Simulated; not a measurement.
# Magnetic state of BaV3O8 from several starts, part 2 of 2

Does BaV3O8 prefer parallel or opposed moments?

Plane-wave spin-polarised DFT; first run at PBEsol with U = 3.2 eV on V d; each input names its own settings.

So far. Step 6 (Order 5, typed as antiferro +++−−−): The run ends antiferromagnetic, with moments up to 0.683 μB; some typed moments fell under 0.15 μB. Step 7 (Start 6: ferro ++++++): The run ends ferromagnetic, with moments up to 0.683 μB; some typed moments fell under 0.15 μB.

### 8. Start 7: antiferro ++−+−−

The same order again, its shells started from the orbital state of the lowest run.

Contents of input.yaml:

```yaml
crystal:
  lattice:
    - [7.4434163577, 0.0, 0.0]
    - [0.0, 5.54297361, 0.0]
    - [-2.4273227004, 0.0, 7.8800322176]
  atoms:
    - { symbol: Ba, position: [0.28483723, 0.25, 0.59680622] }
    - { symbol: Ba, position: [0.71516277, 0.75, 0.40319378] }
    - { symbol: V, position: [0.57157444, 0.75, 0.86404328], spin: 2.0 }
    - { symbol: V, position: [0.91575386, 0.25, 0.18115047], spin: 2.0 }
    - { symbol: V, position: [0.79418466, 0.25, 0.71919384], spin: -2.0 }
    - { symbol: V, position: [0.08424614, 0.75, 0.81884953], spin: 2.0 }
    - { symbol: V, position: [0.20581534, 0.75, 0.28080616], spin: -2.0 }
    - { symbol: V, position: [0.42842556, 0.25, 0.13595672], spin: -2.0 }
    - { symbol: O, position: [0.97548497, 0.50214424, 0.70033405] }
    - { symbol: O, position: [0.97548497, 0.99785576, 0.70033405] }
    - { symbol: O, position: [0.36605519, 0.99667292, 0.22678347] }
    - { symbol: O, position: [0.93225199, 0.25, 0.98574424] }
    - { symbol: O, position: [0.67075909, 0.75, 0.06996815] }
    - { symbol: O, position: [0.02451503, 0.00214424, 0.29966595] }
    - { symbol: O, position: [0.67317267, 0.25, 0.51461998] }
    - { symbol: O, position: [0.31901162, 0.75, 0.81341317] }
    - { symbol: O, position: [0.36605519, 0.50332708, 0.22678347] }
    - { symbol: O, position: [0.02451503, 0.49785576, 0.29966595] }
    - { symbol: O, position: [0.32682733, 0.75, 0.48538002] }
    - { symbol: O, position: [0.06774801, 0.75, 0.01425576] }
    - { symbol: O, position: [0.63394481, 0.49667292, 0.77321652] }
    - { symbol: O, position: [0.32924091, 0.25, 0.93003184] }
    - { symbol: O, position: [0.63394481, 0.00332708, 0.77321652] }
    - { symbol: O, position: [0.68098838, 0.25, 0.18658683] }
magnetization:
  spin_polarized: true
kpoints:
  mp_grid: { grid: [4, 4, 4] }
hamiltonian:
  xc: pbesol
  hubbard:
    occupation_matrices:
      a2_more:
        matrix:
          - [0.3743, -0.0041, 0.0, 0.0152, 0.0]
          - [-0.0041, 0.3358, 0.0, 0.0056, 0.0]
          - [0.0, 0.0, 0.3408, 0.0, 0.0163]
          - [0.0152, 0.0056, 0.0, 0.3089, 0.0]
          - [0.0, 0.0, 0.0163, 0.0, 0.3228]
      a2_less:
        matrix:
          - [0.3695, -0.0065, 0.0, 0.013, 0.0]
          - [-0.0065, 0.3147, 0.0, -0.0133, 0.0]
          - [0.0, 0.0, 0.3368, 0.0, 0.0172]
          - [0.013, -0.0133, 0.0, 0.2862, 0.0]
          - [0.0, 0.0, 0.0172, 0.0, 0.2932]
      a3_more:
        matrix:
          - [0.357, 0.0188, 0.0, 0.0037, 0.0]
          - [0.0188, 0.3379, 0.0, 0.0088, 0.0]
          - [0.0, 0.0, 0.3402, 0.0, -0.0148]
          - [0.0037, 0.0088, 0.0, 0.3123, 0.0]
          - [0.0, 0.0, -0.0148, 0.0, 0.3224]
      a3_less:
        matrix:
          - [0.3512, 0.0232, 0.0, 0.0005, 0.0]
          - [0.0232, 0.314, 0.0, 0.019, 0.0]
          - [0.0, 0.0, 0.3361, 0.0, -0.0114]
          - [0.0005, 0.019, 0.0, 0.3034, 0.0]
          - [0.0, 0.0, -0.0114, 0.0, 0.2845]
      a4_more:
        matrix:
          - [0.3577, -0.0323, 0.0, 0.0317, 0.0]
          - [-0.0323, 0.321, 0.0, 0.1432, 0.0]
          - [0.0, 0.0, 0.2603, 0.0, -0.0003]
          - [0.0317, 0.1432, 0.0, 0.9162, 0.0]
          - [0.0, 0.0, -0.0003, 0.0, 0.2704]
      a4_less:
        matrix:
          - [0.3151, -0.0437, 0.0, 0.0031, 0.0]
          - [-0.0437, 0.2263, 0.0, -0.0306, 0.0]
          - [0.0, 0.0, 0.2098, 0.0, 0.0066]
          - [0.0031, -0.0306, 0.0, 0.1039, 0.0]
          - [0.0, 0.0, 0.0066, 0.0, 0.2463]
      a5_more:
        matrix:
          - [0.3571, 0.0188, 0.0, 0.0037, 0.0]
          - [0.0188, 0.3379, 0.0, 0.0088, 0.0]
          - [0.0, 0.0, 0.3402, 0.0, -0.0148]
          - [0.0037, 0.0088, 0.0, 0.3123, 0.0]
          - [0.0, 0.0, -0.0148, 0.0, 0.3224]
      a5_less:
        matrix:
          - [0.3512, 0.0232, 0.0, 0.0005, 0.0]
          - [0.0232, 0.314, 0.0, 0.019, 0.0]
          - [0.0, 0.0, 0.3361, 0.0, -0.0114]
          - [0.0005, 0.019, 0.0, 0.3034, 0.0]
          - [0.0, 0.0, -0.0114, 0.0, 0.2845]
      a6_more:
        matrix:
          - [0.3577, -0.0323, 0.0, 0.0317, 0.0]
          - [-0.0323, 0.321, 0.0, 0.1432, 0.0]
          - [0.0, 0.0, 0.2603, 0.0, -0.0003]
          - [0.0317, 0.1432, 0.0, 0.9162, 0.0]
          - [0.0, 0.0, -0.0003, 0.0, 0.2704]
      a6_less:
        matrix:
          - [0.3151, -0.0437, 0.0, 0.0031, 0.0]
          - [-0.0437, 0.2263, 0.0, -0.0306, 0.0]
          - [0.0, 0.0, 0.2098, 0.0, 0.0066]
          - [0.0031, -0.0306, 0.0, 0.1039, 0.0]
          - [0.0, 0.0, 0.0066, 0.0, 0.2463]
      a7_more:
        matrix:
          - [0.3743, -0.0041, 0.0, 0.0152, 0.0]
          - [-0.0041, 0.3358, 0.0, 0.0056, 0.0]
          - [0.0, 0.0, 0.3408, 0.0, 0.0163]
          - [0.0152, 0.0056, 0.0, 0.3089, 0.0]
          - [0.0, 0.0, 0.0163, 0.0, 0.3228]
      a7_less:
        matrix:
          - [0.3695, -0.0065, 0.0, 0.013, 0.0]
          - [-0.0065, 0.3147, 0.0, -0.0133, 0.0]
          - [0.0, 0.0, 0.3368, 0.0, 0.0172]
          - [0.013, -0.0133, 0.0, 0.2862, 0.0]
          - [0.0, 0.0, 0.0172, 0.0, 0.2932]
    sites:
      - { site: 2, l: d, u_eff: 3.2, starting_ns: [{ spin: up, occupation_matrix: a2_more }, { spin: down, occupation_matrix: a2_less }] }
      - { site: 3, l: d, u_eff: 3.2, starting_ns: [{ spin: up, occupation_matrix: a3_more }, { spin: down, occupation_matrix: a3_less }] }
      - { site: 4, l: d, u_eff: 3.2, starting_ns: [{ spin: up, occupation_matrix: a4_less }, { spin: down, occupation_matrix: a4_more }] }
      - { site: 5, l: d, u_eff: 3.2, starting_ns: [{ spin: up, occupation_matrix: a5_more }, { spin: down, occupation_matrix: a5_less }] }
      - { site: 6, l: d, u_eff: 3.2, starting_ns: [{ spin: up, occupation_matrix: a6_less }, { spin: down, occupation_matrix: a6_more }] }
      - { site: 7, l: d, u_eff: 3.2, starting_ns: [{ spin: up, occupation_matrix: a7_less }, { spin: down, occupation_matrix: a7_more }] }
scf:
  occupations: { method: fermi_dirac, width: 0.05 }
  lower_state_search: "off"
checkpoint:
  write: ground.run
  compress: false
  write_wavefunctions: false
  write_every: 100000
```

On the command line:

```bash
$ dft run input.yaml --threads 32 --pin off --max-ram 143360MiB --backend cuda --events-out ev --progress --plain --runs-dir out
```

The job ended after 3.2 s (1 × NVIDIA GB200 with 32 threads of Arm Neoverse V2, shared host; peak memory 1.7 GiB).

The run ends ferromagnetic, with moments up to 0.683 μB; some typed moments fell under 0.15 μB.

It ends on the same state as the earlier run of this order.

### 9. Run 8 (antiferro +−+−−+)

An open shell under U can end in several orbital states, so this order is run again from the occupation matrices of the lowest run so far.

input.yaml: that of step 8 with these lines changed.

```diff
@@ -9,7 +9,7 @@
     - { symbol: V, position: [0.57157444, 0.75, 0.86404328], spin: 2.0 }
-    - { symbol: V, position: [0.91575386, 0.25, 0.18115047], spin: 2.0 }
-    - { symbol: V, position: [0.79418466, 0.25, 0.71919384], spin: -2.0 }
-    - { symbol: V, position: [0.08424614, 0.75, 0.81884953], spin: 2.0 }
+    - { symbol: V, position: [0.91575386, 0.25, 0.18115047], spin: -2.0 }
+    - { symbol: V, position: [0.79418466, 0.25, 0.71919384], spin: 2.0 }
+    - { symbol: V, position: [0.08424614, 0.75, 0.81884953], spin: -2.0 }
     - { symbol: V, position: [0.20581534, 0.75, 0.28080616], spin: -2.0 }
-    - { symbol: V, position: [0.42842556, 0.25, 0.13595672], spin: -2.0 }
+    - { symbol: V, position: [0.42842556, 0.25, 0.13595672], spin: 2.0 }
     - { symbol: O, position: [0.97548497, 0.50214424, 0.70033405] }
@@ -124,7 +124,7 @@
       - { site: 2, l: d, u_eff: 3.2, starting_ns: [{ spin: up, occupation_matrix: a2_more }, { spin: down, occupation_matrix: a2_less }] }
-      - { site: 3, l: d, u_eff: 3.2, starting_ns: [{ spin: up, occupation_matrix: a3_more }, { spin: down, occupation_matrix: a3_less }] }
-      - { site: 4, l: d, u_eff: 3.2, starting_ns: [{ spin: up, occupation_matrix: a4_less }, { spin: down, occupation_matrix: a4_more }] }
-      - { site: 5, l: d, u_eff: 3.2, starting_ns: [{ spin: up, occupation_matrix: a5_more }, { spin: down, occupation_matrix: a5_less }] }
+      - { site: 3, l: d, u_eff: 3.2, starting_ns: [{ spin: up, occupation_matrix: a3_less }, { spin: down, occupation_matrix: a3_more }] }
+      - { site: 4, l: d, u_eff: 3.2, starting_ns: [{ spin: up, occupation_matrix: a4_more }, { spin: down, occupation_matrix: a4_less }] }
+      - { site: 5, l: d, u_eff: 3.2, starting_ns: [{ spin: up, occupation_matrix: a5_less }, { spin: down, occupation_matrix: a5_more }] }
       - { site: 6, l: d, u_eff: 3.2, starting_ns: [{ spin: up, occupation_matrix: a6_less }, { spin: down, occupation_matrix: a6_more }] }
-      - { site: 7, l: d, u_eff: 3.2, starting_ns: [{ spin: up, occupation_matrix: a7_less }, { spin: down, occupation_matrix: a7_more }] }
+      - { site: 7, l: d, u_eff: 3.2, starting_ns: [{ spin: up, occupation_matrix: a7_more }, { spin: down, occupation_matrix: a7_less }] }
 scf:
```

Elapsed: 3.4 s, on 1 × NVIDIA GB200 with 32 threads; peak memory 1.7 GiB.

The run ends antiferromagnetic, with moments up to 0.683 μB; some typed moments fell under 0.15 μB.

It ends on the same state as the earlier run of this order.

### 10. Energies of the orders

Lowest of the starts tried; no proof of the ground state; magnetic atoms are those with over 0.1 μB in the lowest state with moments; «order kept» is no where a typed moment turned over or fell under 0.15 μB. Ranking, by row:

```
     typed order        final state  order kept  energy over the lowest (meV an atom)  energy (meV a magnetic atom)  largest moment (μB)  net moment (μB a cell)  atoms
antiferro ++---+      ferromagnetic          no                                     0                             0                0.683                      -2     24
    ferro ++++++      ferromagnetic          no                                     0                             0                0.683                       2     24
antiferro ++-+--      ferromagnetic          no                                     0                             0                0.683                      -2     24
antiferro +++---  antiferromagnetic          no                                 0.008                         0.101                0.683                       0     24
antiferro +-+--+  antiferromagnetic          no                                 0.008                         0.101                0.683                       0     24
```

### 11. Outcome

```yaml
lowest_state_found: ferromagnetic (typed antiferro ++−−−+)
largest_site_moment_in_that_state: 0.683 μB
net_moment_a_cell_in_that_state: -2 μB
next_state: antiferromagnetic, 0.101 meV a magnetic atom higher
```

In words: Of the runs that finished, the ferromagnetic state from the start «antiferro ++−−−+» lies lowest, with moments up to 0.683 μB, 0.10 meV a magnetic atom below the next, an antiferromagnetic state. The two lowest states lie so close that the mesh, the functional or spin–orbit coupling could swap them. A coupling run on the lowest state with moments reads a negative rotation (-3.2 meV a cell at q = (-0.50, 0.00, 0.00) of its cell, a point of a coarse mesh), so another order, collinear or not, may lie lower; for orders in the ranking the self-consistent energies outweigh this reading.

Caveats: Only the starts of this study were tried; further patterns, canted and longer-period orders are not in the ranking. The cell is a computed entry of a database, at its computed volume; whether it is the phase that this substance takes at low temperature was not checked, so the results belong to this structure alone. The program's own search for lower states was off in the run that this rests on.

[Logs and program files are shortened in this print: banners, set-up blocks, solver, clock and traceback lines can be left out without a mark of their own.]

[Logs are printed without paths, hosts, clocks, repeated set-up lines and the standing remarks that a program may print on its own settings, such as how far it seeks lower states.]

[Hosts, paths, dates, database ids (printed as entryN), source tags and the programs' standing remarks are cut or masked in the printed files.]

[Where a cell is said to come from a database of computed structures, the database is the Materials Project.]
